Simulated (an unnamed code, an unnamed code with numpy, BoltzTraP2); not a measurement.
# Band extrema and thermoelectric coefficients of Bi2Se3, part 3 of 3

Aim: where do the bands of Bi2Se3 have their extrema, how heavy are electrons and holes, and what Seebeck coefficient follows?

unnamed code; DFT PBEsol, scalar-relativistic, plane waves, PAW.

So far, gap on the ground-state mesh (eV): step 2 (a first look on a coarse mesh) 0.144; step 3 (relaxing the atoms, k-mesh 12×12×12, smearing width 0.01 eV) 0.127; step 7 (k-mesh 12×12×12, smearing width 0.01 eV, other band count) 0.127.

**9. BoltzTraP2**

BoltzTraP2 reads the same dense bands, as an independent check.

This step: DFT PBEsol, scalar-relativistic, plane waves, PAW; rigid bands, constant relaxation time (BoltzTraP2 26.3.1).

Launch:

```bash
> btp2 -vv -n 4 interpolate -m 5 -e -0.1 -E 0.1 boltztrap.boltztrap
> btp2 -vv -n 4 integrate interpolation.bt2 250:800:250
```

The job ended after 7.8 s (4 threads of Arm Neoverse V2, shared host; peak memory 1.8 GiB; 11 s of CPU time).

Resolved: 1.6 or more steps of the interpolation mesh to the thermal or Fermi wavevector, and some 400 points in the thermal shell; interpolated between the rows of .condtens and .halltens to the stated doping; y agrees with x. Transport, by row:

```
T (K)  doping (cm^-3, + holes)  mu - E_VBM (eV)  S x (uV/K)  S z (uV/K)  sigma/tau x (1/(Ω m s))  sigma/tau z (1/(Ω m s))  kappa_e/tau x (W/(m K s))  kappa_e/tau z (W/(m K s))  R_H xyz, B along z (cm³/C)  resolved by the mesh
  250                 -1.00e21           0.8753       -31.6       -55.8                  9.01e19                  4.10e19                    5.23e14                    2.22e14                    -0.00161                   yes
  250                 -3.00e20           0.6525       -27.6       -15.3                  3.35e19                  3.54e18                    1.93e14                    2.65e13                      -0.013                   yes
  250                 -1.00e20           0.4818       -22.7       -19.9                  1.44e19                  3.01e18                    8.51e13                    1.71e13                     -0.0522                   yes
  250                 -3.00e19           0.3459       -58.4       -33.1                  5.78e18                  1.66e18                    2.76e13                    9.96e12                      -0.186                    no
  250                 -1.00e19           0.2553       -59.9       -56.3                  2.31e18                  9.24e17                    1.16e13                    4.97e12                      -0.581                    no
  250                 -1.00e18            0.148      -178.7      -166.7                  2.78e17                  1.68e17                    1.51e12                    7.54e11                       -6.15                    no
  250                  1.00e18          -0.0071       235.4       208.1                  1.64e17                  1.53e17                    1.05e12                    7.39e11                        6.16                    no
  250                  1.00e19          -0.0885       118.2        81.1                  1.27e18                  8.96e17                    9.68e12                    5.33e12                       0.599                    no
  250                  3.00e19           -0.145       113.6        71.5                  3.41e18                  1.66e18                    2.55e13                    1.29e13                       0.189                   yes
  250                  1.00e20           -0.214        98.7         107                  1.10e19                  3.97e18                    7.02e13                    3.29e13                      0.0524                   yes
  250                  3.00e20          -0.2807        69.3        95.6                  2.78e19                  1.25e19                    1.59e14                    7.21e13                      0.0148                   yes
  250                  1.00e21          -0.3914        28.9        39.5                  6.59e19                  3.98e19                    3.78e14                    2.34e14                     0.00178                   yes
  500                 -1.00e21           0.8666       -55.2       -96.2                  8.72e19                  3.91e19                    1.04e15                    3.82e14                     -0.0016                   yes
  500                 -3.00e20           0.6443       -52.4       -84.1                  3.26e19                  4.39e18                    4.14e14                    1.04e14                     -0.0126                   yes
  500                 -1.00e20           0.4699       -71.1       -38.6                  1.38e19                  2.82e18                    1.68e14                    3.34e13                     -0.0525                   yes
  500                 -3.00e19           0.3283      -105.5       -66.4                  5.12e18                  1.54e18                    6.17e13                    1.69e13                      -0.196                   yes
  500                 -1.00e19           0.2331      -146.2      -107.4                  2.00e18                  7.86e17                    2.47e13                    8.27e12                      -0.617                   yes
  500                 -1.00e18           0.1136        -178      -122.4                  3.55e17                  1.85e17                    1.66e13                    7.98e12                        -3.3                    no
  500                  1.00e18           0.0533       138.4       153.7                  2.58e17                  1.59e17                    2.22e13                    1.01e13                     -0.0875                    no
  500                  1.00e19          -0.0425       267.5       221.7                  1.15e18                  6.72e17                    2.32e13                    1.42e13                       0.556                   yes
  500                  3.00e19           -0.104       223.6       198.9                  3.17e18                  1.57e18                    4.93e13                    3.21e13                       0.182                   yes
  500                  1.00e20          -0.1802       173.4       189.8                  9.64e18                  4.26e18                    1.18e14                    7.04e13                      0.0497                   yes
  500                  3.00e20            -0.26       121.4         152                  2.51e19                  1.23e19                    2.66e14                    1.48e14                      0.0137                   yes
  500                  1.00e21          -0.3802        67.5        91.9                  6.23e19                  3.88e19                    7.34e14                    5.00e14                     0.00171                   yes
  750                 -1.00e21           0.8511       -75.5      -124.3                  8.48e19                  3.75e19                    1.52e15                    5.38e14                    -0.00157                   yes
  750                 -3.00e20           0.6257       -84.4      -155.4                  3.19e19                  5.77e18                    6.45e14                    2.09e14                     -0.0124                   yes
  750                 -1.00e20           0.4488      -108.2       -83.1                  1.33e19                  2.71e18                    2.53e14                    7.16e13                     -0.0516                   yes
  750                 -3.00e19           0.3003      -150.9      -101.8                  4.84e18                  1.38e18                    9.99e13                    2.96e13                      -0.193                   yes
  750                 -1.00e19           0.2012      -176.8      -111.6                  2.01e18                  7.16e17                    7.40e13                    2.87e13                      -0.516                   yes
  750                 -1.00e18           0.1197       -71.6        18.2                  1.02e18                  4.44e17                    1.08e14                    4.60e13                      -0.721                    no
  750                  1.00e18           0.0977         8.8        94.6                  9.41e17                  4.35e17                    1.17e14                    4.94e13                      -0.545                    no
  750                  1.00e19           0.0295         250       280.8                  1.25e18                  6.54e17                    1.03e14                    4.69e13                       0.152                   yes
  750                  3.00e19          -0.0412       288.8       301.2                  2.80e18                  1.46e18                    8.95e13                    5.46e13                       0.146                   yes
  750                  1.00e20           -0.132       232.3       260.3                  8.35e18                  4.25e18                    1.59e14                    1.09e14                      0.0451                   yes
  750                  3.00e20          -0.2267       169.3       207.6                  2.22e19                  1.20e19                    3.71e14                    2.50e14                      0.0124                   yes
  750                  1.00e21          -0.3577       110.5       146.9                  5.84e19                  3.83e19                    1.05e15                    7.85e14                     0.00151                   yes
```

**10. Results**

| Quantity | Value |
| --- | --- |
| gap | 0.127 eV, direct |
| valence-band maximum | Γ |
| conduction-band minimum | Γ |
| electron masses (mₑ) | 0.0873, 0.0898, 0.0898 |
| hole masses (mₑ) | 0.0869, 0.151, 0.151 |
| Seebeck coefficient at 300 K, n-type 1e19 cm⁻³ (x, y, z) | -91, -91, -64 µV/K |
| Seebeck coefficient at 300 K, p-type 1e19 cm⁻³ (x, y, z) | 154, 154, 104 µV/K |

What this shows: Bi2Se3 has a direct gap of 0.13 eV at this level, from Γ to Γ, with conductivity masses of 0.089 mₑ (from the curvature) for electrons and 0.12 mₑ for holes. The conduction valley is nearly isotropic. It turns non-parabolic quickly (3.6 per eV), so the mass rises with filling. At 1e20 cm⁻³ and 300 K the power factor over τ is larger for holes, by a factor of 6.4; equal relaxation times are assumed, which favours heavy bands. At low doping and high temperature, carriers excited across this gap cut the Seebeck coefficient and raise the Lorenz number. In a two-band k·p picture mₑ/m* = 1 + E_P/E_g, which gives a Kane energy of 1 eV: the mass scales with the gap, so a level that opens the gap makes the electrons heavier. Semilocal functionals usually give gaps that are too small, and light masses that are too light along with them. Spin–orbit coupling is left out, which can shift and split bands of the heavier elements. If the crystal is layered, the relaxed spacing and all that follows from it lack the dispersion forces that bind the layers.

Calculation against experiment:

| quantity | measured | PBEsol |
| --- | --- | --- |
| band gap (least gap) (eV) | 0.35 | 0.13 (-0.22 eV) |
| effective mass (band mass at the minimum) (m_e) | 0.19 | 0.09 (-53.2 %) |

Measured values from arxiv:1602.05854 (2016) and arxiv:1304.6768 (2013).

**Verdict.** The band gap is off by -0.22 eV. Spin-orbit coupling, left out here, can change the gap with such heavy elements. Zero-point and thermal motion shift the measured gap. The effective mass is off by -53.2 %.

[Launcher and loader lines and one remark on files are left out of these logs.]

[Logs are printed without paths, hosts, clocks, repeated set-up lines and the standing remarks that a program may print on its own settings, such as how far it seeks lower states.]

[Hosts, paths, dates, database ids (printed as entryN), source tags and the programs' standing remarks are cut or masked in the printed files.]
